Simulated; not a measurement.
# SrSnO3 (Pm-3m): the dielectric response by several routes

How strongly does SrSnO3 (Pm-3m) screen? Routes: perturbation theory, a sum over states and the RPA step of G0W0.

Main program and level: unnamed code; linear response on LDA, plane waves, PAW.

The database entry behind the starting cell is an old determination (1946), so it need not match the best structure at ambient conditions.

## 1. The structure

Symmetry: Pm-3m, No. 221, cubic system. The conventional cell has a = 4.025 Å, b = 4.025 Å, c = 4.025 Å, α = 90.00°, β = 90.00°, γ = 90.00°. Nearest to Sr lie 12 O at 2.85 Å. Nearest to Sn lie 6 O at 2.01 Å. Nearest to O lie 2 Sn at 2.01 Å and 4 Sr at 2.85 Å. Farther neighbours and most contacts between anions are not listed.

Coordinates:

```cif
data_structure
_symmetry_space_group_name_H-M 'P 1'
_symmetry_Int_Tables_number 1
_cell_length_a 4.0254
_cell_length_b 4.0254
_cell_length_c 4.0254
_cell_angle_alpha 90.000
_cell_angle_beta 90.000
_cell_angle_gamma 90.000
_cell_volume 65.23
loop_
_atom_site_label
_atom_site_type_symbol
_atom_site_fract_x
_atom_site_fract_y
_atom_site_fract_z
_atom_site_occupancy
Sr1 Sr 0.50000 0.50000 0.50000 1
Sn2 Sn 0.00000 0.00000 0.00000 1
O3 O 0.50000 0.00000 0.00000 1
O4 O 0.00000 0.50000 0.00000 1
O5 O 0.00000 0.00000 0.50000 1
```

The cell and positions come from the Crystallography Open Database and are kept as given unless a step says otherwise. The default PAW set here is soft_2. Its files were made with PBE.

## 2. Response to a homogeneous field

ε∞ sets how strongly the crystal screens. Perturbation theory gives it with local fields and without a sum over empty bands.

This step: dielectric response by perturbation theory, LDA, plane waves, PAW.

input.yaml

```yaml
crystal:
  lattice:
    - [4.0254, 0.0, 0.0]
    - [0.0, 4.0254, 0.0]
    - [0.0, 0.0, 4.0254]
  atoms:
    - { symbol: Sr, position: [0.5, 0.5, 0.5] }
    - { symbol: Sn, position: [0.0, 0.0, 0.0] }
    - { symbol: O, position: [0.5, 0.0, 0.0] }
    - { symbol: O, position: [0.0, 0.5, 0.0] }
    - { symbol: O, position: [0.0, 0.0, 0.5] }
kpoints:
  mp_grid: { grid: [6, 6, 6] }
hamiltonian:
  xc: lda
scf:
  occupations: { method: fixed }
dielectric: {}
```

Run with:

```bash
$ dft run input.yaml --threads 3 --pin off --max-ram 92160MiB --backend cuda --events-out ev --progress --plain --runs-dir out --devices 1 --max-vram 13GiB  # rebuilt from the run's record
```

Numbers of over 12 decimals in the logs are rounded to 6 here.

What it wrote:

```text
GPUs: using 1 of 1 available (devices: 1).
Engine: dft, x86_64-unknown-linux-gnu
Pseudopotentials: kind: paw
Pseudopotential: Sr, paw, valence charge 10, recommended cutoff 420 eV (normal), Sr.paw
Pseudopotential: Sn, paw, valence charge 14, recommended cutoff 420 eV (normal), Sn.paw
Pseudopotential: O, paw, valence charge 6, recommended cutoff 420 eV (normal), O.paw
Functional definition: SPW92
  exchange = slater_x
  correlation = pw_c
device memory: the entry about to start is reckoned to put 1.4 GiB on a device that reports 48.3 GiB free (of which the cap on the GPU budget leaves the run 13.0 GiB)
GPU FFT provider: cuFFT
GPU libraries: cuBLAS 13.8.2, cuFFT 12.4.0, cuSOLVER 12.3.4
Crystal: 5 atoms, lattice volume = 65.227 Å³
Basis set: ecut = 420 eV, 1309 PW (Γ), exchange–correlation on 54×54×54 points (8 copies of the dense FFT grid, shifted against one another)
Bands: 26, of which v1, the nominal top of the filled ones, is band 21 counted from 1 (20 counted from 0)
Symmetry: 48 space group operations
k-points: 40 of 216 (irreducible under 8 space group operations, time reversal used)
Non-local potential: Sr, projectors of the file, l = 0: 3, l = 1: 2, l = 2: 2
Non-local potential: Sn, projectors of the file, l = 0: 2, l = 1: 2, l = 2: 2, l = 3: 2
Non-local potential: O, projectors of the file, l = 0: 2, l = 1: 2, l = 2: 1
PAW form: soft (Blöchl's): semilocal exchange-correlation on the pseudo side does not see the compensation charge
PAW frozen core: Sr, regenerated for the run's functional, and the local potential with it (the file was generated under x = pbe(κ = 0.804, μ = 0.219515), c = pbe(β = 0.066725))
PAW frozen core: Sn, regenerated for the run's functional, and the local potential with it (the file was generated under x = pbe(κ = 0.804, μ = 0.219515), c = pbe(β = 0.066725))
PAW frozen core: O, regenerated for the run's functional, and the local potential with it (the file was generated under x = pbe(κ = 0.804, μ = 0.219515), c = pbe(β = 0.066725))
PAW one-centre angular grid: Sr, 110 points (default); XC on 64 Gauss nodes
PAW one-centre angular grid: Sn, 590 points (default); XC on 64 Gauss nodes
PAW one-centre angular grid: O, 110 points (default); XC on 64 Gauss nodes
Initial density: superposition of atomic densities (neutral atoms: chi_scale 0, normalization atom), corrected by the library's trained network
Initial wavefunctions: pseudopotential atomic-orbital guess
GPU buffer pool allocated for 19683 grid points (all kernels)
GPU transforms: local potential and band sums: pruned to the plane-wave sphere, on 27×27×27
Functional: x = slater, c = lda
SCF iter   1: F=—  HF=-10993.609279 eV  |F-HF|=—  |Δ(HF+E_count)|=         —  Δρ=1.76e-2  dr2=1.75e-1  ethr=1.77e-3  ⟨swp⟩=5.4  Hψ=4942  notcnv=0  defer=77
preconditioner: auto → Resta (q_TF=auto, 2.535 Å⁻¹)  ε∞=3.7  [insulator: Δε(μ)=1.446 eV  Ē_g=17.662 eV  n_scr=18 (ndim 8)  ℏωp=29.1 eV  f_vac=0.001  ε∞_Penn≈3.7]
SCF iter   2: F=—  HF=-10993.561965 eV  |F-HF|=—  |Δ(HF+E_count)|=   4.73e-2  Δρ=4.85e-3  dr2=4.98e-3  ethr=4.17e-4  ⟨swp⟩=2.2  Hψ=1782  notcnv=0  defer=109
SCF iter   3: F=—  HF=-10993.560176 eV  |F-HF|=—  |Δ(HF+E_count)|=   1.79e-3  Δρ=2.10e-3  dr2=1.43e-3  ethr=1.18e-5  ⟨swp⟩=2.4  Hψ=1824  notcnv=0  defer=111
SCF iter   4: F=—  HF=-10993.559822 eV  |F-HF|=—  |Δ(HF+E_count)|=   3.54e-4  Δρ=9.77e-4  dr2=3.15e-4  ethr=3.40e-6  ⟨swp⟩=1.1  Hψ=1003  notcnv=0  defer=88
SCF iter   5: F=—  HF=-10993.559716 eV  |F-HF|=—  |Δ(HF+E_count)|=   1.06e-4  Δρ=2.10e-4  dr2=1.72e-5  ethr=7.49e-7  ⟨swp⟩=2.0  Hψ=1200  notcnv=0  defer=57
SCF iter   6: F=—  HF=-10993.559714 eV  |F-HF|=—  |Δ(HF+E_count)|=   1.91e-6  Δρ=2.65e-5  dr2=2.67e-7  ethr=4.09e-8  ⟨swp⟩=2.1  Hψ=1690  notcnv=0  defer=44
SCF iter   7: F=—  HF=-10993.559863 eV  |F-HF|=—  |Δ(HF+E_count)|=   1.49e-4  Δρ=2.17e-6  dr2=3.46e-9  ethr=6.35e-10  ⟨swp⟩=2.1  Hψ=1884  notcnv=0  defer=43
SCF iter   8: F=-10993.559863 eV  HF=-10993.559863 eV  |F-HF|=1.82e-11  |Δ(HF+E_count)|=  9.02e-10  Δρ=2.67e-7  dr2=5.05e-11  ethr=1.00e-12  ⟨swp⟩=9.7  Hψ=5417  notcnv=0
SCF 1 converged in 8 iterations: F = -10993.559863 eV  dr2 = 5.05e-11
  greatest PAW one-centre occupation: 0.998 electrons in one spin orbital (limit 2), on the Sn atom at site 1 (counted from 0), in its partial waves of l = 2
the response reads at least the filled bands of the reference SCF and the lowest empty band at each k-point, and that SCF's band table does not vouch for those bands. The notice of the band table in this run's record says why
device memory: the entry about to start is reckoned to put 0.1 GiB on a device that reports 48.3 GiB free (of which the cap on the GPU budget leaves the run 13.0 GiB)
device memory: the entry about to start is reckoned to put 0.9 GiB on a device that reports 48.3 GiB free (of which the cap on the GPU budget leaves the run 13.0 GiB)
DFPT response loops at Γ: preconditioner auto → none (the input reference at scf.mixing.eps_inf says where Resta's filter doesn't serve); β = 0.50; Broyden in place of MSR1
── the response to a field inside a basis, on 6×6×6 k-points: an SCF that follows is theirs, and a resumed run solves both again ──
device memory: the entry about to start is reckoned to put 0.2 GiB on a device that reports 47.9 GiB free (of which the cap on the GPU budget leaves the run 13.0 GiB)
GPU FFT provider: cuFFT
GPU libraries: cuBLAS 13.8.2, cuFFT 12.4.0, cuSOLVER 12.3.4
Bands: 22, of which v1, the nominal top of the filled ones, is band 21 counted from 1 (20 counted from 0)
k-points: 10 of 216
Initial density: handed on by an earlier stage of this run
Initial wavefunctions: pseudopotential atomic-orbital guess (no wavefunctions were taken with the density)
GPU buffer pool allocated for 19683 grid points (all kernels)
GPU transforms: band sums: pruned to the plane-wave sphere, on 27×27×27
Eigensolver: Dense (10 Hₖ)
SCF iter   1: F=—  HF=-10993.561492 eV  |F-HF|=—  |Δ(HF+E_count)|=         —  Δρ=6.87e-4  dr2=5.46e-5  ethr=1.00e-1
preconditioner: auto → Resta (q_TF=auto, 2.535 Å⁻¹)  ε∞=4.2  [insulator: Δε(μ)=2.433 eV  Ē_g=16.173 eV  n_scr=18 (ndim 8)  ℏωp=29.1 eV  f_vac=0.000  ε∞_Penn≈4.2]
SCF iter   2: F=—  HF=-10993.561473 eV  |F-HF|=—  |Δ(HF+E_count)|=   1.87e-5  Δρ=3.02e-4  dr2=1.55e-5  ethr=1.30e-7
SCF iter   3: F=—  HF=-10993.561470 eV  |F-HF|=—  |Δ(HF+E_count)|=   3.31e-6  Δρ=1.25e-4  dr2=1.73e-6  ethr=3.69e-8
SCF iter   4: F=-10993.561469 eV  HF=-10993.561469 eV  |F-HF|=1.13e-10  |Δ(HF+E_count)|=   5.19e-7  Δρ=4.04e-6  dr2=5.46e-9  ethr=4.13e-9
SCF 1 converged in 4 iterations: F = -10993.561469 eV  dr2 = 5.46e-9
device memory: the entry about to start is reckoned to put 0.1 GiB on a device that reports 47.9 GiB free (of which the cap on the GPU budget leaves the run 13.0 GiB)
device memory: the entry about to start is reckoned to put 1.2 GiB on a device that reports 47.8 GiB free (of which the cap on the GPU budget leaves the run 12.9 GiB)
DFPT response loops at Γ: mixed as the last ones told, above
SCF converged after 8 iterations
Free energy (F): -10993.559863 eV
Harris-Foulkes:  -10993.559863 eV  (|F-HF|=1.82e-11)
Internal energy: -10993.559863 eV  (E = F + TS)
E sigma→0 (E₀):  -10993.559863 eV
Fermi energy:    9.537719 eV
--- Per-component energies (eV) ---
  E_band       = -93.395724
  E_kinetic    = 963.412151
  E_local      = -2355.375513  (includes V_loc(G=0)·N_el)
  E_nonlocal   = 331.595746
  E_hartree    = 1018.101829
  E_xc         = -767.334459
  E_vxc        = -540.223541  (∫ρ·V_xc dr)
  E_paw        = -7046.537127  (= ΣΔE_a)
  E_vpaw       = -529.015870  (= ΣTr[D̂ρ^β])
  E_aug_tail   = 0.007428  (compensation charges beyond the density's cutoff)
  E_ewald      = -3138.439715
  E_core_change = 1.009798  (= ΣΔE_core)
  E_smearing   = -0.000000  (= −TS)
  E_closure    = 0.000000  (closes the sum)
  Σ components = -10993.559863   (vs F -10993.559863, Δ=0.00e0)
--- Band table (eV; the first three rows and the last of 40) ---
  k-point 0: bands = [... 17 lower, 8.4027, 8.6751, 8.6751, 8.6751, 11.1612, 14.6622, 14.6622, 15.4190, ... 1 higher]
  k-point 1: bands = [... 17 lower, 8.3180, 8.3180, 8.6053, 8.6053, 12.1319, 15.0555, 15.0994, 15.9825, ... 1 higher]
  k-point 2: bands = [... 17 lower, 8.2050, 8.2050, 8.4311, 8.4311, 13.9894, 15.9115, 15.9787, 17.0044, ... 1 higher]
  k-point 39: bands = [... 17 lower, 8.9329, 9.5377, 9.5377, 9.5377, 15.0931, 15.0931, 15.0931, 18.3783, ... 1 higher]
--- Dielectric response (ions clamped): 3 representative field directions + reference, inside a basis on a mesh of 216 k-points (Σ response iterations 18) ---
  ε∞ (high-frequency dielectric tensor):
        4.241333     0.000000     0.000000
        0.000000     4.241333     0.000000
        0.000000     0.000000     4.241333
  Born effective charges Z* (e; rows j = field, columns β = displacement):
    site 0:
         2.58262    0.00000    0.00000
        -0.00000    2.58262    0.00000
        -0.00000    0.00000    2.58262
    site 1:
         4.25023    0.00000    0.00000
        -0.00000    4.25023    0.00000
        -0.00000    0.00000    4.25023
    site 2:
        -3.26538   -0.00000    0.00000
         0.00000   -1.78374    0.00000
        -0.00000    0.00000   -1.78374
    site 3:
        -1.78374    0.00000    0.00000
        -0.00000   -3.26538    0.00000
         0.00000    0.00000   -1.78374
    site 4:
        -1.78374    0.00000   -0.00000
        -0.00000   -1.78374    0.00000
        -0.00000    0.00000   -3.26538
  Z* charge neutrality: 2.262e-3 e pre-enforcement
  solved inside a basis spanned on kpoints, on 6×6×6 k-points, its susceptibility summed on 10×10×10: ε∞ is read to err by 1.2e-2, Z* by 2.1e-2 e (field_mesh: kpoints solves on kpoints); Z* is corrected for what the basis lacks
```

Elapsed: 10 s, on 1 × NVIDIA H100 80GB HBM3 (shared by 6 runs) with 3 threads of AMD EPYC 7R13 (Zen 3), shared host; peak memory 1.2 GiB.

This step gave:

```yaml
stated_error_of_eps_infinity: 0.012
```

One over ε∞ averages 0.24, near the quarter of exact exchange in PBE0.

High-frequency dielectric tensor:

```
4.24 0.00 0.00
0.00 4.24 0.00
0.00 0.00 4.24
```

Born effective charge (e), principal values of the symmetric part by kind of site:

```tsv
atom	atoms with these values	low	middle	high	mean
Sr1	1	2.58	2.58	2.58	2.58
Sn2	1	4.25	4.25	4.25	4.25
O3	3	-3.27	-1.78	-1.78	-2.28
```

In full for Sn2:

```
4.25 0.00 0.00
0.00 4.25 0.00
0.00 0.00 4.25
```

## 3. Independent-particle spectrum

The independent-particle spectrum shows where the oscillator strength lies, before excitons and local fields.

This step: independent-particle optics on LDA, plane waves, PAW.

input.yaml: that of step 2 with these lines changed.

```diff
@@ -17,2 +17,4 @@
   occupations: { method: fixed }
-dielectric: {}
+  n_extra_bands: 44
+output:
+  optics: { e_range: [0, 25], de: 0.1, sigma: 0.2 }
```

What it wrote:

```text
[...]
GPUs: using 1 of 1 available (devices: 1).
[...]
GPU FFT provider: cuFFT
GPU libraries: cuBLAS 13.8.2, cuFFT 12.4.0, cuSOLVER 12.3.4
Crystal: 5 atoms, lattice volume = 65.227 Å³
Basis set: ecut = 420 eV, 1309 PW (Γ)
Bands: 65, of which v1, the nominal top of the filled ones, is band 21 counted from 1 (20 counted from 0)
Symmetry: 48 space group operations
[...]
k-points: 20 of 216
[...]
GPU buffer pool allocated for 19683 grid points (all kernels)
[...]
SCF iter   1: F=—  HF=-10993.607472 eV  |F-HF|=—  |Δ(HF+E_count)|=         —  Δρ=1.63e-2  dr2=1.44e-1  ethr=1.77e-3  ⟨swp⟩=5.3  Hψ=4802  notcnv=0  defer=821
[...]
SCF iter   9: F=-10993.559856 eV  HF=-10993.559856 eV  |F-HF|=0.00e0  |Δ(HF+E_count)|=  1.40e-10  Δρ=5.55e-8  dr2=1.71e-12  ethr=1.00e-12  ⟨swp⟩=2.0  Hψ=1782  notcnv=0
SCF 1 converged in 9 iterations: F = -10993.559856 eV  dr2 = 1.71e-12
[...]
Optics k sum: 0 of 20 k-points
Optics k sum: 1 of 20 k-points
[...]
Optics k sum: 20 of 20 k-points
[...]
SCF converged after 9 iterations
Free energy (F): -10993.559856 eV
[...]
Internal energy: -10993.559856 eV  (E = F + TS)
E sigma→0 (E₀):  -10993.559856 eV
Fermi energy:    9.537718 eV
[...]
--- Band table (eV; the first three rows and the last of 20) ---
  k-point 0: bands = [... 17 lower, 8.4027, 8.6751, 8.6751, 8.6751, 11.1612, 14.6622, 14.6622, 15.4190, ... 40 higher]
  k-point 1: bands = [... 17 lower, 8.3180, 8.3180, 8.6053, 8.6053, 12.1319, 15.0555, 15.0994, 15.9825, ... 40 higher]
  k-point 2: bands = [... 17 lower, 8.2050, 8.2050, 8.4311, 8.4311, 13.9894, 15.9115, 15.9787, 17.0044, ... 40 higher]
  k-point 19: bands = [... 17 lower, 8.9329, 9.5377, 9.5377, 9.5377, 15.0931, 15.0931, 15.0931, 18.3783, ... 40 higher]
```

Wall time 15 s (1 × NVIDIA H100 80GB HBM3 (shared by 6 runs) with 3 threads); peak memory 1.2 GiB.

This step gave:

```yaml
eps_infinity_without_local_fields_xx_yy_zz: 4.382, 4.382, 4.382
electrons_in_the_f_sum_xx_yy_zz: 31.14, 31.14, 31.14
bands_in_the_explicit_sum_the_static_value_is_completed_to_all_bands: 65
```

The sum gives ε∞ = 4.38 without local fields.

The ε₂, xx=yy=zz has structure finer than the step of the table below, so its rows give means over 1 eV, whole bins alone (the curve runs from 0 to 25 eV). Peaks (eV: height): 7.6: 6.38, 8.8: 4.78, 17.0: 2.46, 22.6: 3.69.

Independent particles, no local fields, Gaussian width 0.2 eV. Table of ε₂, xx=yy=zz by photon energy; means over each step:

```tsv
photon energy (eV)	ε₂, xx=yy=zz
1	0
2	0.0214
3	0.622
4	0.868
5	1.02
6	2.69
7	5.27
8	5.02
9	4.15
10	2.95
11	3.00
12	2.63
13	2.56
14	2.01
15	1.41
16	1.29
17	2.17
18	1.24
19	0.977
20	0.973
21	1.83
22	2.93
23	2.95
24	1.27
```

Independent particles, no local fields, Gaussian width 0.2 eV. The loss function, xx=yy=zz by photon energy; read off at these points:

```tsv
photon energy (eV)	loss function, xx=yy=zz
2.00	2.7e-6
2.50	0.00753
3.00	0.0267
3.50	0.0324
4.00	0.0343
4.50	0.0344
5.00	0.0330
5.50	0.0318
6.00	0.0463
6.50	0.0762
7.00	0.0961
7.50	0.118
8.00	0.185
8.50	0.182
9.00	0.223
9.50	0.266
10.00	0.327
10.50	0.266
11.00	0.280
11.50	0.291
12.00	0.363
12.50	0.354
13.00	0.358
13.50	0.371
14.00	0.509
14.50	0.652
15.00	0.551
15.50	0.557
16.00	0.478
16.50	0.303
17.00	0.362
17.50	0.588
17.90	0.770
18.00	0.741
18.50	0.681
19.00	0.587
19.50	0.464
20.00	0.309
20.50	0.249
21.00	0.273
21.50	0.254
22.00	0.311
22.50	0.268
23.00	0.296
23.50	0.373
24.00	0.553
24.50	0.602
25.00	1.31
```

## 4. RPA screening from the G0W0 run

G0W0 replaces the xc potential by the self-energy, built once from these orbitals. Only a window of levels is corrected, while the sums run over the empty bands that the input names.

This step: G0W0 on LDA, plane waves, PAW.

input.yaml, the sections that differ from step 3:

```yaml
kpoints:
  mp_grid: { grid: [4, 4, 4] }
scf:
  occupations: { method: fixed }
gw:
  n_empty_bands: 516
  ecut_chi: 230.0
  qp_bands: [v2, c2]
  qp_kpoints: band_edges
  screening: { model: contour_deformation }
# crystal, hamiltonian: as in step 3
# output: removed
```

What it wrote:

```text
GPUs: using 1 of 1 available (devices: 1).
[...]
GPU FFT provider: cuFFT
GPU libraries: cuBLAS 13.8.2, cuFFT 12.4.0, cuSOLVER 12.3.4
Crystal: 5 atoms, lattice volume = 65.227 Å³
Basis set: ecut = 420 eV, 1309 PW (Γ)
Bands: 26, of which v1, the nominal top of the filled ones, is band 21 counted from 1 (20 counted from 0)
Symmetry: 48 space group operations
[...]
k-points: 10 of 64
[...]
5    23     17.2688    -8.4947    -5.0111   -14.8786  0.8120    18.6725    18.6416  root
[...]
9    20      9.5386   -26.3621     4.4354   -20.9779  0.7549     8.5760     8.5900  root
     9    21      9.5386   -26.3621     4.4354   -20.9779  0.7549     8.5760     8.5900  root
     9    22     15.0931    -8.5201    -4.5878   -14.2287  0.8308    16.2289    16.2139  root
     9    23     15.0931    -8.5201    -4.5878   -14.2287  0.8308    16.2289    16.2139  root
[key lines of the parts left out:]
SCF converged after 6 iterations
Free energy (F): -10993.558023 eV
Fermi energy:    9.538639 eV
```

The job ended after 16 s (1 × NVIDIA H100 80GB HBM3 (shared by 6 runs) with 3 threads; peak memory 1.7 GiB).

This step gave:

- bands summed: 537
- RPA ε∞ on this mesh (eigenvalues): 4.238, 4.238, 4.238
- plane waves in the screening matrix: 485
- G0W0 gap on the mesh: 3.487 eV
- k of the valence top: -0.5, -0.5, -0.5
- k of the conduction bottom: 0, 0, 0
- starting gap on the mesh: 1.622 eV
- least direct G0W0 gap on the computed points: 4.337 eV

The gap on the mesh goes from 1.62 eV to 3.49 eV, a correction of +1.86 eV. Between the two edge states, bare exchange in place of the xc potential would open the gap by 10.39 eV, and correlation takes back 8.52 eV.

Mean over the mesh in bins of 0.25 1/Å. Static inverse dielectric function, diagonal against length of q+G:

```tsv
length of q+G (Å⁻¹)	static inverse dielectric function, diagonal
0.50	0.294
0.82	0.356
1.24	0.455
1.51	0.515
2.02	0.619
2.26	0.663
2.52	0.706
3.01	0.778
3.25	0.805
3.51	0.831
3.99	0.869
4.25	0.886
4.76	0.913
5.01	0.924
5.25	0.934
5.75	0.951
6.00	0.958
6.26	0.964
6.75	0.974
7.01	0.978
7.51	0.984
7.70	0.986
```

## 5. The values together

Times are wall times on 1 × NVIDIA H100 80GB HBM3 (shared by 6 runs) with 3 threads of AMD EPYC 7R13 (Zen 3), shared host, good to a factor of about two.

```tsv
method	mesh	ε∞, low	middle	high	mean	time
perturbation theory (local fields and xc kernel)	6×6×6 (response on 216 points)	4.24	4.24	4.24	4.24	10 s
sum over states (no local fields)	6×6×6	4.38	4.38	4.38	4.38	15 s
RPA with local fields, on the GW mesh	4×4×4	4.24	4.24	4.24	4.24	16 s
```

## 6. Outcome

```json
{
  "perturbation theory (local fields and xc kernel)": "4.24, 4.24, 4.24",
  "sum over states (no local fields)": "4.38, 4.38, 4.38",
  "RPA with local fields, on the GW mesh": "4.24, 4.24, 4.24"
}
```

What this shows: Mean Born effective charge: Sr1 2.58, Sn2 4.25, O3 -2.28 e. The most distinct maxima of the ε₂, xx=yy=zz lie at 7.6, 8.8, 17.0 and 22.6 eV, the highest at 7.6 eV. Distinct peaks of the loss function, xx=yy=zz stand at 14.5 and 17.9 eV; the one at 17.9 eV is strongest. The sum without local fields gives 4.38 in the mean against 4.24 by perturbation theory; local fields lower ε∞ and the xc kernel gives part of it back, though the sum also carries the error of its own mesh. The RPA values on the 4×4×4 mesh average 1.00 times those of perturbation theory (means 4.24 and 4.24). Without the xc kernel RPA should lie a little lower; here the means agree. LDA usually puts the gap too low, which tends to raise ε∞. Ions are clamped, so the lattice part of the static constant is not in these numbers.

[Paths, hosts, dates, memory and timing lines, banners, echoed tables and standing remarks are left out of the program output.]

[Logs are printed without paths, hosts, clocks, repeated set-up lines and the standing remarks that a program may print on its own settings, such as how far it seeks lower states.]

[Runs of the session that timed out or met a known fault of the program may be left out.]

[Cells called generated may have been cut or substituted from an entry of the Crystallography Open Database or the Materials Project.]

[Hosts, paths, dates, database ids (printed as entryN), source tags and the programs' standing remarks are cut or masked in the printed files.]
